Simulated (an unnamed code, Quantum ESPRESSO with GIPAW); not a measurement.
# Working through the 19F shielding tensor of LiPF6

A GIPAW calculation (PBEsol, plane-wave PAW, Quantum ESPRESSO with GIPAW in a patched development version; no macroscopic shape term) gives this shielding tensor, in ppm and Cartesian axes, for one F site of LiPF6 (atom 2; bound to PLi; site symmetry 1):

```
    163.79       48.89       38.28
     48.70      250.23       82.88
     36.89       83.05      207.86
```

The cell is the R-3 form of a database entry, atoms relaxed, static and at 0 K.

**Task.** Find the isotropic shielding, the principal values, span and skew, and the reduced anisotropy and asymmetry.

1. The isotropic value is a third of the trace: (163.79 + 250.23 + 207.86) / 3 = 207.3 ppm.

2. Line positions depend to first order on the symmetric part alone, (σ + σᵀ)/2. The antisymmetric part, at most 0.7 ppm here, drops out. Less the isotropic value, the symmetric part is

```
    -43.50       48.80       37.58
     48.80       42.94       82.96
     37.58       82.96        0.57
```

3. For this traceless matrix D, let p = tr(D²)/6 = 4182 and q = det(D)/2 = 270345. With φ = arccos(q / p^(3/2)) / 3 = 0.42°, the eigenvalues are 2√p cos(φ + 120°·m): 129.3, -63.8 and -65.5. So σ11 = 141.8, σ22 = 143.5 and σ33 = 336.6 ppm.

4. Span Ω = σ33 − σ11 = 194.8 ppm. Skew κ = 3(σ_iso − σ22)/Ω = 0.98.

5. In the Haeberlen order, zz is the value farthest from σ_iso (336.6), yy the nearest (143.5). The reduced anisotropy is σ_zz − σ_iso = 129.3 ppm and η = (σ_yy − σ_xx)/(σ_zz − σ_iso) = 0.01.

6. From the shielding alone, a static powder pattern of a rigid site is 194.8 ppm wide, with its peak 193.2 ppm from the most shielded edge; dipolar couplings among these abundant spins would blur it.

Wall times in the study that this comes from, which may hold more runs than are used here (PBEsol, LiPF6, 8 atoms, k-mesh 4×4×4, cutoff 55 Ry), all on 4 MPI ranks of AMD EPYC 9R45 (Zen 5), shared host:

| program | run | wall time |
| --- | --- | --- |
| Quantum ESPRESSO's pw.x | SCF | 12 s |
| Quantum ESPRESSO's gipaw.x | NMR shieldings | 2.2 min |

Each time is that of one step. Some steps read the files of earlier runs, which need not all be listed here.

[Banner, clock, file and message-heading lines were taken out of the pw.x and gipaw.x logs.]

[Logs are printed without paths, hosts, clocks, repeated set-up lines and the standing remarks that a program may print on its own settings, such as how far it seeks lower states.]

[Hosts, paths, dates, database ids (printed as entryN), source tags and the programs' standing remarks are cut or masked in the printed files.]

[This study's Quantum ESPRESSO runs used a patched development version (8.0dev).]
